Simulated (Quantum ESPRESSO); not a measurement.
# CaF2 (Fluorite): potentials for phonons, part 3 of 3

Wanted: the same phonon run on CaF2 (Fluorite) at several levels.

Quantum ESPRESSO 7.5; DFT LDA, scalar-relativistic, plane waves, PseudoDojo norm-conserving pseudopotentials.

So far, mean static dielectric tensor (ions relaxed, fixed cell): step 6 (modes with the sum rule) 7.25. The relaxed cell has a = 5.320 Å (conventional setting).

## (8) Relaxing the cell and atoms, LDA, GBRV ultrasoft

Each level has its own equilibrium cell, and frequencies belong to that cell.

The potential files change with the level, under the same file names as before.

This step: DFT LDA, scalar-relativistic, plane waves, GBRV ultrasoft pseudopotentials (Quantum ESPRESSO 7.5).

The input, relax.in:

```
 &control
    calculation='vc-relax',
    prefix='x',
    outdir='./tmp',
    pseudo_dir='./pseudo',
    tprnfor=.true.,
    tstress=.true.,
    forc_conv_thr=2.0d-05,
    etot_conv_thr=1.0d-07,
    nstep=40,
 /
 &system
    ibrav=0,
    nat=3,
    ntyp=2,
    ecutwfc=54,
    ecutrho=324.0,
    occupations='fixed',
    nbnd=14,
 /
 &electrons
    conv_thr=1.0d-11,
    mixing_beta=0.7,
    electron_maxstep=100,
 /
 &ions
 /
 &cell
    press_conv_thr=0.2,
 /
ATOMIC_SPECIES
 Ca     40.0780  Ca.upf
 F      18.9984  F.upf
CELL_PARAMETERS angstrom
     0.000000000    2.660210957    2.660210957
     2.660210957    0.000000000    2.660210957
     2.660210957    2.660210957    0.000000000
ATOMIC_POSITIONS crystal
 Ca     0.000000000   0.000000000   0.000000000
 F      0.250000000   0.250000000   0.250000000
 F      0.750000000   0.750000000   0.750000000
K_POINTS automatic
 6 6 6 0 0 0
```

On the command line:

```
$ OMP_NUM_THREADS=1 mpirun -n 4 pw.x -nk 4 -in relax.in > relax.out
```

Output:

```text
[banners, grids, parts of the stress and lines that vanish by symmetry left out]
[banner, memory and clock lines left out]
Program PWSCF v.7.5

[...]
kinetic-energy cutoff     =      54.0000  Ry
     charge density cutoff     =     324.0000  Ry
     scf convergence threshold =      1.0E-11
[...]
energy convergence thresh.=      1.0E-07
     force convergence thresh. =      2.0E-05
     press convergence thresh. =      2.0E-01
     Exchange-correlation=  SLA  PZ   NOGX NOGC
                           (   1   1   0   0   0   0   0)
[...]
48 Sym. Ops., with inversion, found
[...]
number of k points=    16
[...]
End of self-consistent calculation
[...]
highest occupied, lowest unoccupied level (ev):     3.7385   11.1140
!    total energy              =    -172.59448053 Ry
[...]
convergence has been achieved in  11 iterations
[...]
charge density cutoff     =     324.0000  Ry
     scf convergence threshold =      1.0E-13
[...]
press convergence thresh. =      2.0E-01
     Exchange-correlation=  SLA  PZ   NOGX NOGC
                           (   1   1   0   0   0   0   0)
[...]
48 Sym. Ops., with inversion, found
[...]
number of k points=    16
[...]
End of self-consistent calculation
[...]
highest occupied, lowest unoccupied level (ev):     3.7051   11.0611
!    total energy              =    -172.59449512 Ry
[...]
convergence has been achieved in  15 iterations
[...]
atom    1 type  1   force =     0.00000000   -0.00000000   -0.00000000
     atom    2 type  2   force =    -0.00000000    0.00000000   -0.00000000
     atom    3 type  2   force =     0.00000000   -0.00000000    0.00000000
     Total force =     0.000000     Total SCF correction =     0.000000
[...]
total   stress  (Ry/bohr**3)                   (kbar)     P=        0.01
[...]
XML data file, charge density, pseudopotentials, collected wavefunctions
```

Wall time 7 s (4 MPI ranks of Intel Xeon 6975P-C (Granite Rapids), shared host).

Relaxation path:

```
step  energy less that of the first step (eV)  largest force (eV/Å)  pressure (GPa)  volume (Å³)
   1                                   0.0000                0.0000            0.32        37.65
   2                                  -0.0001                0.0000            0.15        37.71
   3                                  -0.0002                0.0000            0.00        37.77
   4                                  -0.0002                0.0000            0.00        37.77
   5                                  -0.0002                0.0000            0.00        37.77
```

```
conventional cell, symmetrised  before  after  change
                         a (Å)   5.320  5.326  +0.1 %
                         b (Å)   5.320  5.326  +0.1 %
                         c (Å)   5.320  5.326  +0.1 %
              volume (Å³/atom)   12.55  12.59  +0.3 %
```

Final coordinates:

```cif
data_structure
_symmetry_space_group_name_H-M 'P 1'
_symmetry_Int_Tables_number 1
_cell_length_a 3.7661
_cell_length_b 3.7661
_cell_length_c 3.7661
_cell_angle_alpha 60.000
_cell_angle_beta 60.000
_cell_angle_gamma 60.000
_cell_volume 37.77
loop_
_atom_site_label
_atom_site_type_symbol
_atom_site_fract_x
_atom_site_fract_y
_atom_site_fract_z
_atom_site_occupancy
Ca1 Ca 0.00000 0.00000 0.00000 1
F2 F 0.25000 0.25000 0.25000 1
F3 F 0.75000 0.75000 0.75000 1
```

This step gave:

```
volume per atom   : 12.59 Å³
pressure          : 0.001 GPa
gap on the k-mesh : 7.356 eV
```

The volume changes by +0.3 % from the cell with which this run began.

## (9) Ground state, LDA, GBRV ultrasoft

The input, scf.in:

```
 &control
    calculation='scf',
    prefix='x',
    outdir='./tmp',
    pseudo_dir='./pseudo',
    tprnfor=.true.,
    tstress=.true.,
 /
 &system
    ibrav=0,
    nat=3,
    ntyp=2,
    ecutwfc=45.0,
    ecutrho=270.0,
    occupations='fixed',
    nbnd=14,
 /
 &electrons
    conv_thr=1.0d-12,
    mixing_beta=0.7,
    electron_maxstep=100,
 /
ATOMIC_SPECIES
 Ca     40.0780  Ca.upf
 F      18.9984  F.upf
CELL_PARAMETERS angstrom
     0.000000000    2.663000697    2.663000697
     2.663000697    0.000000000    2.663000697
     2.663000697    2.663000697    0.000000000
ATOMIC_POSITIONS crystal
 Ca     0.000000000   0.000000000   0.000000000
 F      0.250000000   0.250000000   0.250000000
 F      0.750000000   0.750000000   0.750000000
K_POINTS automatic
 6 6 6 0 0 0
```

On the command line:

```
$ OMP_NUM_THREADS=1 mpirun -n 4 pw.x -nk 4 -in scf.in > scf.out
```

Output:

```text
[banners, grids, parts of the stress and lines that vanish by symmetry left out]
[banner, memory and clock lines left out]
Program PWSCF v.7.5

[...]
kinetic-energy cutoff     =      45.0000  Ry
     charge density cutoff     =     270.0000  Ry
     scf convergence threshold =      1.0E-12
[...]
Exchange-correlation=  SLA  PZ   NOGX NOGC
                           (   1   1   0   0   0   0   0)
[...]
48 Sym. Ops., with inversion, found
[...]
number of k points=    16
[...]
End of self-consistent calculation
[...]
highest occupied, lowest unoccupied level (ev):     3.7051   11.0611
!    total energy              =    -172.59437221 Ry
[...]
convergence has been achieved in  12 iterations
[...]
atom    1 type  1   force =    -0.00000000   -0.00000000    0.00000000
     atom    2 type  2   force =    -0.00000000    0.00000000    0.00000000
     atom    3 type  2   force =     0.00000000    0.00000000    0.00000000
     Total force =     0.000000     Total SCF correction =     0.000000
[...]
total   stress  (Ry/bohr**3)                   (kbar)     P=       -0.05
[...]
XML data file, charge density, pseudopotentials, collected wavefunctions
```

Wall time 2.6 s (4 MPI ranks).

Read from the output:

```yaml
pressure: -0.005 GPa
```

## (10) Linear response at Γ, LDA, GBRV ultrasoft

It starts from a fresh copy of the ground state of step 9.

The input, ph.in:

```
phonons
 &inputph
    prefix='x',
    outdir='./tmp',
    fildyn='g.dyn',
    tr2_ph=1.0d-18,
    epsil=.true.,
 /
0.000000000000 0.000000000000 0.000000000000
```

On the command line:

```
$ OMP_NUM_THREADS=1 mpirun -n 4 ph.x -nk 4 -in ph.in > ph.out
```

Output:

```text
[banners, grids, parts of the stress and lines that vanish by symmetry left out]
[banner, memory and clock lines left out]
Program PHONON v.7.5

[...]
Exchange-correlation= PZ
                           (   1   1   0   0   0   0   0)
[...]
kinetic-energy cut-off    =      45.0000  Ry
     charge density cut-off    =     270.0000  Ry
     convergence threshold     =      1.0E-18
[...]
Exchange-correlation= PZ
                           (   1   1   0   0   0   0   0)
[...]
q = (   0.0000000   0.0000000   0.0000000 )
     49 Sym.Ops. (with q -> -q+G )
     G cutoff =  346.3972  (  19195 G-vectors)     FFT grid: ( 40, 40, 40)
     G cutoff =  230.9314  (  10417 G-vectors)  smooth grid: ( 32, 32, 32)
     number of k points=    16
[...]
Mode symmetry, O_h (m-3m)  point group:
[...]
Dielectric constant
[...]
End of electric fields calculation
          Dielectric constant in cartesian axis
[...]
Effective charges Sum: Mean:        0.00277
[...]
Effective charges (d Force / dE) in cartesian axis with asr applied:
           atom    1  Ca    Mean Z*:        2.37698
[...]
atom    2  F     Mean Z*:       -1.18849
[...]
atom    3  F     Mean Z*:       -1.18849
[...]
q = (    0.000000000   0.000000000   0.000000000 )
[...]
freq (    1) =      -0.325955 [THz] =     -10.872679 [cm-1]
     freq (    2) =      -0.325955 [THz] =     -10.872679 [cm-1]
     freq (    3) =      -0.325955 [THz] =     -10.872679 [cm-1]
     freq (    4) =       8.349296 [THz] =     278.502553 [cm-1]
     freq (    5) =       8.349296 [THz] =     278.502553 [cm-1]
     freq (    6) =       8.349296 [THz] =     278.502553 [cm-1]
     freq (    7) =      10.158688 [THz] =     338.857372 [cm-1]
     freq (    8) =      10.158688 [THz] =     338.857372 [cm-1]
     freq (    9) =      10.158688 [THz] =     338.857372 [cm-1]
[...]
Mode symmetry, O_h (m-3m)  point group:
     freq (   1-   3) =        -10.9  [cm-1]   --> T_1u G_15  G_4- I
     freq (   4-   6) =        278.5  [cm-1]   --> T_1u G_15  G_4- I
     freq (   7-   9) =        338.9  [cm-1]   --> T_2g G_25' G_5+ R
```

Elapsed: 24 s, on 4 MPI ranks; 95 s of CPU time.

Numbers from this step:

```
miss of the charge sum rule                                       : 0.002760 e
largest acoustic frequency at the zone centre before the sum rule : -10.87 cm⁻¹
highest optical zone-centre mode (no LO-TO term)                  : 338.9 cm⁻¹
lowest optical zone-centre mode                                   : 278.5 cm⁻¹
mean high-frequency dielectric constant                           : 2.362
largest Born charge in size (third of the trace)                  : 2.378 e
```

Born charge (rows field, columns displacement), before the sum rule (e), principal values of the symmetric part by kind of site:

```
atom  atoms with these values    low  middle   high   mean
 Ca1                        1   2.38    2.38   2.38   2.38
  F2                        2  -1.19   -1.19  -1.19  -1.19
```

In full for F2:

```
-1.19  0.00  0.00
 0.00 -1.19  0.00
 0.00  0.00 -1.19
```

The acoustic modes at Γ come out as far as 10.9 cm⁻¹ from zero, where they should vanish, a sizeable error of basis and grid; the Born charges miss their sum rule by 0.0028 e, which is good.

## (11) Modes with the sum rule, LDA, GBRV ultrasoft

The input, dynmat.in:

```
 &input
    fildyn='g.dyn',
    asr='simple',
    fileig='dynmat.eig',
    lperm=.true.,
 /
```

On the command line:

```
$ dynmat.x -in dynmat.in > dynmat.out
```

Output:

```text
[banners, grids, parts of the stress and lines that vanish by symmetry left out]
[banner, memory and clock lines left out]
Program DYNMAT v.7.5

     Reading Dynamical Matrix from file g.dyn
     ...Force constants read
     ...epsilon and Z* read
     A direction for q was not specified:TO-LO splitting will be absent

     Polarizability (A^3 units)
     multiply by 0.687821 for Clausius-Mossotti correction
         4.092459    0.000000    0.000000
         0.000000    4.092459    0.000000
[...]
IR activities are in (D/A)^2/amu units

# mode   [cm-1]    [THz]      IR
    1     -0.00   -0.0000    0.0000
    2     -0.00   -0.0000    0.0000
[...]
8    339.11   10.1663    0.0000
    9    339.11   10.1663    0.0000

Electronic dielectric permittivity tensor (relative, adimensional)
[...]
... with zone-center polar mode contributions
[...]
0.000000    7.219526   -0.000000
        -0.000000   -0.000000    7.219526

[end of the log left out, with the tail of the file of modes that dynmat.x writes under the same name]
```

It took 0.62 s on 1 thread.

Numbers from this step:

- highest optical zone-centre mode (no LO-TO term): 339.1 cm⁻¹
- lowest optical zone-centre mode: 278.7 cm⁻¹
- mean static dielectric constant: 7.220

Unit eigenvectors of the mass-weighted matrix after the sum rule; no LO-TO term. Modes at Γ, with each element's share of the kinetic energy:

```
mode  frequency (cm⁻¹)  symmetry  Ca %  F %
   1               0.0  acoustic    51   49
   2               0.0  acoustic    51   49
   3               0.0  acoustic    51   49
   4             278.7       T1u    49   51
   5             278.7       T1u    49   51
   6             278.7       T1u    49   51
   7             339.1       T2g     0  100
   8             339.1       T2g     0  100
   9             339.1       T2g     0  100
```

With LDA and GBRV ultrasoft the highest optical mode lies at 339 cm⁻¹, -0.1 % from the first level, in a cell 0.3 % larger.

## (12) Modes along a direction of q (0 0 1)

The input, dynmat.in:

```
 &input
    fildyn='g.dyn',
    asr='simple',
    fileig='dynmat.eig',
    q(1)=0.0,
    q(2)=0.0,
    q(3)=1.0,
 /
```

On the command line:

```
$ dynmat.x -in dynmat.in > dynmat.out
```

Output:

```text
[banners, grids, parts of the stress and lines that vanish by symmetry left out]
[banner, memory and clock lines left out]
Program DYNMAT v.7.5

     Reading Dynamical Matrix from file g.dyn
     ...Force constants read
     ...epsilon and Z* read

     Polarizability (A^3 units)
     multiply by 0.687821 for Clausius-Mossotti correction
         4.092459    0.000000    0.000000
         0.000000    4.092459    0.000000
         0.000000    0.000000    4.092459

     IR activities are in (D/A)^2/amu units

# mode   [cm-1]    [THz]      IR
    1     -0.00   -0.0000    0.0000
    2     -0.00   -0.0000    0.0000
[...]
8    339.11   10.1663    0.0000
    9    487.32   14.6096    6.6831

[end of the log left out, with the tail of the file of modes that dynmat.x writes under the same name]
```

It took 0.63 s on 1 thread.

Read from the output:

```
highest mode moved by the LO-TO term : 487.3 cm⁻¹
```

Zone-centre frequencies as printed; negative means imaginary. Modes:

```
mode  frequency (cm⁻¹)
   1                 0
   2                 0
   3                 0
   4             278.7
   5             278.7
   6             339.1
   7             339.1
   8             339.1
   9             487.3
```

The field moves one mode, from 279 to 487 cm⁻¹; the others stay.

## (13) All levels side by side

Simple sum rule. Levels:

```
functional                  potentials  ecutwfc (Ry)  k mesh  volume (Å³/atom)  pressure (GPa)  gap (eV)  optical mode 1 (cm⁻¹)  optical mode 2 (cm⁻¹)  optical mode 3 (cm⁻¹)  optical mode 4 (cm⁻¹)  optical mode 5 (cm⁻¹)  optical mode 6 (cm⁻¹)  mean ε∞  CPU time (s)
       LDA  PseudoDojo norm-conserving            84   6x6x6             12.55           -0.01     7.427                  278.8                  278.8                  278.8                  339.6                  339.6                  339.6    2.364         290.4
       LDA              GBRV ultrasoft            45   6x6x6             12.59           -0.01     7.356                  278.7                  278.7                  278.7                  339.1                  339.1                  339.1    2.362         104.5
```

## (14) Results

| Quantity | Value |
| --- | --- |
| space group after relaxation | Fm-3m |
| volume per atom | 12.6 Å³ |
| gap on the k-mesh | 7.43 eV |
| highest optical zone-centre mode (no LO-TO term) | 339.6 cm⁻¹ |
| lowest optical zone-centre mode | 278.8 cm⁻¹ |
| highest mode moved by the LO-TO term | 488.4 cm⁻¹ |
| mean high-frequency dielectric constant | 2.36 |
| largest Born charge in size (third of the trace) | 2.38 e |
| mean static dielectric constant | 7.25 |
| imaginary optical modes at the zone centre, first level (no q mesh in this session) | none |
| highest listed optical mode, LDA with PseudoDojo NC | 339.6 cm⁻¹ |
| highest listed optical mode, LDA with GBRV ultrasoft | 339.1 cm⁻¹ |

In words: Counted from their means, the levels span 0.3 % in volume and 0.1 % in the highest listed mode, with one functional throughout. Left out of this account: PBE with PseudoDojo NC, since it is gradient-corrected and no frozen-mode check or second program bears its response out. What is said of the levels holds for those shown. At the LDA level the optical modes of CaF2 (Fluorite) at the zone centre (no LO-TO term) run from 279 to 340 cm⁻¹. Along the directions run, the highest mode that the macroscopic field moves lies at 488 cm⁻¹. Lattice motion raises the mean dielectric constant from 2.364 to 7.253. The Born charge of Ca is 2.382 e against a formal charge of +2, somewhat above it. Of the 6 optical modes, 3 are infrared active alone and 3 are Raman active alone; inversion symmetry keeps the two sets apart. These are harmonic frequencies at zero temperature: anharmonic shifts and linewidths and thermal expansion are left out. The LDA runs differ in the fit of the correlation energy, Perdew-Zunger in some and Perdew-Wang in others.

Comparison with the measured values:

| quantity | measured | LDA PseudoDojo norm-conserving, Quantum ESPRESSO | LDA GBRV ultrasoft, Quantum ESPRESSO |
| --- | --- | --- | --- |
| static dielectric constant (mean of the tensor) | 6.505 | 7.25 (+11.5 %) | 7.22 (+11.0 %) |

Measured values from arxiv:1209.0110 (2012).

**Verdict.** The static dielectric constant is off by +11.5 % at LDA PseudoDojo norm-conserving, Quantum ESPRESSO: fair agreement. The grades are ours: good and fair within 10 and 25 % for the static dielectric constant. Zero-point motion and thermal expansion (measured at up to 81 K) are not in the computed static dielectric constant.

[Host names and launcher messages were left out of these logs when they were recorded.]

[Logs are printed without paths, hosts, clocks, repeated set-up lines and the standing remarks that a program may print on its own settings, such as how far it seeks lower states.]

[Hosts, paths, dates, database ids (printed as entryN), source tags and the programs' standing remarks are cut or masked in the printed files.]
